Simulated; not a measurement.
# Mo_Si (+2) in a 126-atom cell of Si3N4 (P6_3/m), part 2 of 2

Aim: the structure, spin and electronic states of Mo_Si in Si3N4 (P6_3/m) with charge +2. The model is a cell of 126 host atoms with 1 Si taken out and 1 Mo put in.

Plane-wave PAW DFT, PBEsol; relaxation and single points of a defect supercell at fixed charge in a uniform background.

So far: Starting point; Relaxation, PBEsol.

## (3) Levels and charges at this geometry

Level of this step: plane-wave PAW DFT, PBEsol; single point of a charged defect supercell on the structure relaxed with PBEsol; PAW set soft_1.

Defect states can disperse in a cell of this size, so the energy is taken again at a 2×2×2 shifted mesh, on the relaxed structure. This run also reports how far each state near the gap is spread, and the spin density at the nuclei.

The sampling is now a 2×2×2 shifted mesh.

qp2_M2.point/input.yaml

```yaml
crystal:
  checkpoint: "../qp2_M2.relax.run"
  host: checkpoint
total_charge: 2
basis:
  ecutwfc: 420
  xc_grid: 2
hamiltonian:
  xc: pbesol
  pseudopotentials: { kind: paw, paw: { folder: soft_1 }, xc_functional: pbe }
kpoints:
  mp_grid: { grid: [2, 2, 2], shift: [0.5, 0.5, 0.5] }
magnetization:
  spin_polarized: true
  initial_magnetization: 2
  spin_locking: { lock_magnetization: hard }
scf:
  occupations: { method: fermi_dirac, width: 0.01 }
  max_iter: 80
output:
  forces: true
  eigenvalues: true
  charged_corrections:
    epsilon: [4.29, 4.29, 4.37]
    static_epsilon: [8.29, 8.29, 8.25]
    defect_position: [0.352834, 0.473222, 0.583333]
  eigenstates: { localisation: true }
  populations: true
  efg: {}
checkpoint:
  read: "../qp2_M2.relax.run"
  write: "../qp2_M2.point.run"
  compress: false
  write_wavefunctions: false
  write_every: 100000
```

Command:

```console
$ dft run input.yaml --threads 4 --pin off --max-ram 15073MiB --backend cpu --events-out ev --progress --plain --runs-dir out
```

Numbers of over 12 decimals in the logs are rounded to 6 here.

The log of the run:

```text
[...]
crystal.checkpoint: the structure is that of <dir>, a `relax` run, at its step 9: its result, under pbesol at a charge of 2 e; 126 atoms read, 1 with a starting moment; crystal.structure_sha256 for this input is
Mo: output.efg is read without spin–orbit coupling, which moves field gradients at and beside such atoms by some per cent and up to a factor of two; PAW files take it under magnetization.noncollinear and magnetization.spin_orbit
[...]
Crystal: 126 atoms, lattice volume = 1318.628 Å³
Basis set: ecut = 420 eV, 25805 PW (Γ), exchange–correlation on 180×180×120 points (8 copies of the dense FFT grid, shifted against one another)
Bands: 419, of which v1, the nominal top of the filled ones, is band 292 counted from 1 (291 counted from 0)
Symmetry: 1 space group operations
[...]
k-points: 4 of 8 (time reversal used)
[...]
Starting moments: Σ|m| = 2 μB on 1 of 126 sites; this step starts from the density that it was given
[...]
SCF iter   9: F=-65253.761915 eV  HF=-65253.761915 eV  |F-HF|=9.38e-9  |Δ(HF+E_count)|=   3.31e-8  Δρ=5.34e-7 (↑4.63e-7 ↓5.34e-7)  dr2=2.02e-8  dr2_m=3.67e-10  M=2.000 μB ∫|m|=2.154 μB  ethr=1.71e-11  ⟨swp⟩=3.4  Hψ=8176  notcnv=0
SCF 1 converged in 9 iterations: F = -65253.761915 eV  dr2 = 2.02e-8
[...]
SCF converged after 9 iterations
Stability checked in part: among states of this total moment the steps that led to this state did not find it unstable. No probe was made; neither looks for a lower state of another moment (fixed_total_moment; see scf.lower_state_search)
Magnetization: 2.0000 μB (293.0000 up, 291.0000 down)
Absolute magnetization: 2.1569 μB (∫|ρ↑−ρ↓|, with the PAW one-centre terms)
[...]
Per-site moments (μB) at R_I (Å): [(-0.000213865, 0.715111), (0.00417834, 0.705160), (-0.000208295, 0.714376), [... 123 left out ...]
Free energy (F): -65253.761915 eV
[...]
Internal energy: -65253.758275 eV  (E = F + TS)
E sigma→0 (E₀):  -65253.760095 eV
Entropy (-TS):   -0.003640 eV (-0.029 meV/atom)
Fermi energy:    8.687767 (↑ 9.647327, ↓ 8.070611) eV
[...]
--- Forces (eV/Å), atoms counted from 1 ---
  atom   1  Si     0.08259141    -0.09476947    -0.00679687
  atom   2  Si    -0.00730238    -0.01256848     0.00830047
  [... 41 atoms left out ...]
  atom  44  Mo    -0.00910033    -0.01900198     0.00897352
  [... 7 atoms left out ...]
  atom  52  Si     0.01275756     0.00134769     0.00877553
  [... 3 atoms left out ...]
  atom  56  Si    -0.01521635    -0.00291622     0.01120416
  [... 5 atoms left out ...]
  atom  62  N     -0.00493729     0.00285798    -0.00540933
  [... 4 atoms left out ...]
  atom  67  N      0.01706447     0.02006962    -0.01159974
  [... 3 atoms left out ...]
  atom  71  N      0.00685829    -0.02209386    -0.00947694
  [... 11 atoms left out ...]
  atom  83  N      0.01097944    -0.02962807    -0.00435012
  [... 2 atoms left out ...]
  atom  86  Si    -0.02035598    -0.01054863    -0.01812201
  [... 26 atoms left out ...]
  atom 113  N      0.00527977    -0.01744684     0.00782945
  [... 13 atoms left out ...]
  max |Σ_I F_I| component: 1.27e-5 eV/Å
--- PAW observables at the nuclei: V_zz in 10²¹ V/m², potentials from the cell's mean, atoms counted from 1 ---
  [... 2 lines on atoms farther from the defect left out ...]
  atom   2  Si V_zz =    -1.554801   η = 0.6027   by run symmetry: allowed
            electrostatic potential = -1359.912233 V   contact ρ = 12820.665223 e/Å³   contact ρ_s (e/Å³): all electrons +0.241580, valence +0.245988
  [... 82 lines on atoms farther from the defect left out ...]
  atom  44  Mo V_zz =    -7.989502   η = 0.7166   by run symmetry: allowed
[...]
atom  52  Si V_zz =    +0.723298   η = 0.6064   by run symmetry: allowed
[...]
atom  56  Si V_zz =    -1.487310   η = 0.5362   by run symmetry: allowed
[...]
atom  62  N  V_zz =    -1.537839   η = 0.4056   by run symmetry: allowed
[...]
atom  67  N  V_zz =    -3.241723   η = 0.3932   by run symmetry: allowed
[...]
atom  71  N  V_zz =    -1.322571   η = 0.8703   by run symmetry: allowed
[...]
atom  83  N  V_zz =    -3.297695   η = 0.0479   by run symmetry: allowed
[...]
atom  86  Si V_zz =    -1.568126   η = 0.5951   by run symmetry: allowed
[...]
atom 113  N  V_zz =    -1.324929   η = 0.8660   by run symmetry: allowed
[...]
F Makov-Payne    = n/a  (the rows are of the electrons' constant alone; dft place-levels tells what screens the charge)
[...]
--- Band table (eV; the first three rows and the last of 8) ---
[...]
[... further k-points left out ...]
--- Löwdin populations: 126 sites ---
  site symbol       q [e]    m [muB]
     0     Si      2.6324    -0.0019
     1     Si      2.6592     0.0118
  [... 41 atoms left out ...]
    43     Mo     12.7888     0.7816
  [... 7 atoms left out ...]
    51     Si      2.6451     0.0103
  [... 3 atoms left out ...]
    55     Si      2.6486     0.0079
  [... 5 atoms left out ...]
    61      N      5.7488     0.0037
  [... 4 atoms left out ...]
    66      N      5.7882     0.1066
  [... 3 atoms left out ...]
    70      N      5.7184    -0.0026
  [... 11 atoms left out ...]
    82      N      5.8822     0.0026
  [... 2 atoms left out ...]
    85     Si      2.6592     0.0118
  [... 26 atoms left out ...]
   112      N      5.7181    -0.0025
  [... 13 atoms left out ...]
  spilling = 0.013656 (of n_electrons = 584.000000)
```

Wall time 6.4 min (4 threads of Intel Xeon Platinum 8259CL at 2.50GHz (Skylake/Cascade Lake), shared host); peak memory 10 GiB; 24 min of CPU time.

The column dr2 measures how far the density is from self-consistency, as an energy; F and HF (Harris–Foulkes) agree once it is small.

Under PBEsol at a 2×2×2 shifted mesh the largest force component on this structure is 0.12 eV/Å, so it isn't at rest in these settings.

States next to the filling edge at the first k-point, on the run's own zero (eigenstates.tsv). The participation number counts the atoms that a state is spread over, of 126; bands count from 0.

```tsv
spin	band	energy (eV)	occupation	participation	largest share on	share
down	286	7.748	1.00	18.7	N22	0.10
down	287	7.788	1.00	58.8	N36	0.03
down	288	7.848	1.00	28.1	N23	0.08
down	289	7.963	1.00	28.2	N19	0.08
down	290	7.973	1.00	66.8	N21	0.03
down	291	8.051	0.88	42.1	N19	0.05
down	292	10.211	0.00	2.9	Mo44	0.57
down	293	10.245	0.00	3.3	Mo44	0.52
down	294	11.171	0.00	5.3	Mo44	0.40
down	295	11.647	0.00	4.9	Mo44	0.42
down	296	12.003	0.00	5.0	Mo44	0.42
up	287	7.745	1.00	58.9	N36	0.03
up	288	7.804	1.00	28.5	N24	0.08
up	289	7.905	1.00	28.4	N19	0.07
up	290	7.931	1.00	71.0	N23	0.03
up	291	7.999	1.00	46.6	N19	0.05
up	292	9.302	1.00	3.2	Mo44	0.54
up	293	9.991	0.00	3.5	Mo44	0.50
up	294	11.012	0.00	5.3	Mo44	0.40
up	295	11.402	0.00	4.8	Mo44	0.43
up	296	11.816	0.00	4.8	Mo44	0.43
up	297	12.861	0.00	96.1	Si98	0.03
```

Valence electrons by atom (Löwdin), nearest atoms first, with the excess over far atoms of the same element, which can also hold differences between inequivalent host sites (the log counts sites from 0):

```tsv
atom	distance from the centre (Å)	electrons	excess
Mo44	0.15	12.789	-
N67	1.78	5.788	-0.103
N62	1.88	5.749	-0.142
N113	1.92	5.718	-0.173
N71	1.93	5.718	-0.172
N83	2.96	5.882	-0.009
Si86	2.97	2.659	0.027
Si2	2.98	2.659	0.027
```

The largest moments in the atoms' spheres: Mo44 0.41, N67 0.06, N21 0.02, N105 0.02, N63 0.02, N19 0.02 μB.

Contact couplings A = (2/3) μ0 ge μB gN μN ρs / (2S h), for each element's most abundant magnetic isotope:

```tsv
atom	isotope	distance from the centre (Å)	contact spin density (e/Å³)	A (MHz)
Mo44	95Mo	0.15	-1.33	28.9
Si56	29Si	3.09	0.325	-21.4
Si86	29Si	2.97	0.242	-15.9
Si2	29Si	2.98	0.242	-15.9
Si89	29Si	3.16	0.180	-11.9
Si47	29Si	3.16	0.180	-11.8
Si52	29Si	3.09	0.173	-11.4
N62	14N	1.88	-0.0817	-2.0
Si91	29Si	3.09	-0.0269	1.8
Si49	29Si	3.10	-0.0266	1.7
```

From the caveats of place-levels on the PBEsol run of this state at a 2×2×2 shifted mesh, each cut to its opening words:

- charge +2 (2 μB): it parts from the run at its places by a charge that spreads by about 2.1 Å along one vector (1.5 Å or more is wide), by the spins about the atoms, where the [...]
- charge +2 (2 μB): its alignment with the host at atomic sites is doubtful: the mean over the far sites moves by +0.0643 eV from their farther parts to their nearer, more than [...]
- charge +2 (2 μB): its moments are held at its close (magnetization.spin_locking), by a field of 0.617 eV a Bohr magneton, and its energy and levels are of the state that this [...]

## (4) Summary of results

```
charge                                                                 : +2
total moment                                                           : 2.00 μB, locked in the input
energy over the lowest state of this charge, uncorrected               : 1.02 eV
energy gained in the first finished relaxation of this state as set up : 7.27 eV, from the randomly displaced start
largest displacement from the ideal sites                              : 0.19 Å
neighbours of Mo44                                                     : N 1.87, N 1.87, N 1.89, N 1.93, N 2.82, Si 2.98, Si 2.98, Si 3.01 Å
move of Mo44 off its site                                              : 0.15 Å
states at the filling edge                                             : filled in part
largest moment in an atom's sphere                                     : 0.41 μB on Mo44
```

What this shows: At charge +2 the cell relaxes by 7.27 eV from its start (a figure that depends in part on that start) in its first finished relaxation; after the last one (PBEsol) atoms stand up to 0.19 Å from the ideal sites. place-levels (PBEsol) holds charge +2 at 0 μB (lowest) and 2 μB (0.87 eV over the lowest), and puts (+2/+1) at 0.26 eV above the valence top, with a gap of 4.19 eV. Another run of this charge, with another spin or start, lies 1.02 eV lower under PBEsol at a 2×2×2 shifted mesh, so this is not the ground state. The energy fell by 7.270 eV from the randomly displaced start; against the sites as typed, N113 ends farthest off, by 0.19 Å, once the mean shift is taken out. Under PBEsol at a 2×2×2 shifted mesh, some levels at the filling edge are filled in part, under a smearing of 0.01 eV. What this leaves open: the images are only 8.7 Å apart; PBEsol makes the gap too small and tends to spread out bound carriers; force components of up to 0.12 eV/Å remain in a run at the final settings.

[Logs are printed without paths, hosts, clocks, repeated set-up lines and the standing remarks that a program may print on its own settings, such as how far it seeks lower states.]

[Hosts, paths, dates, database ids (printed as entryN), source tags and the programs' standing remarks are cut or masked in the printed files.]

[A defect's name tells the site on which it was built; relaxed atoms can leave that site.]

[For some hosts the program warned that the k-mesh of the response run may be too coarse for force constants and the static dielectric constant; such warnings are not shown here.]
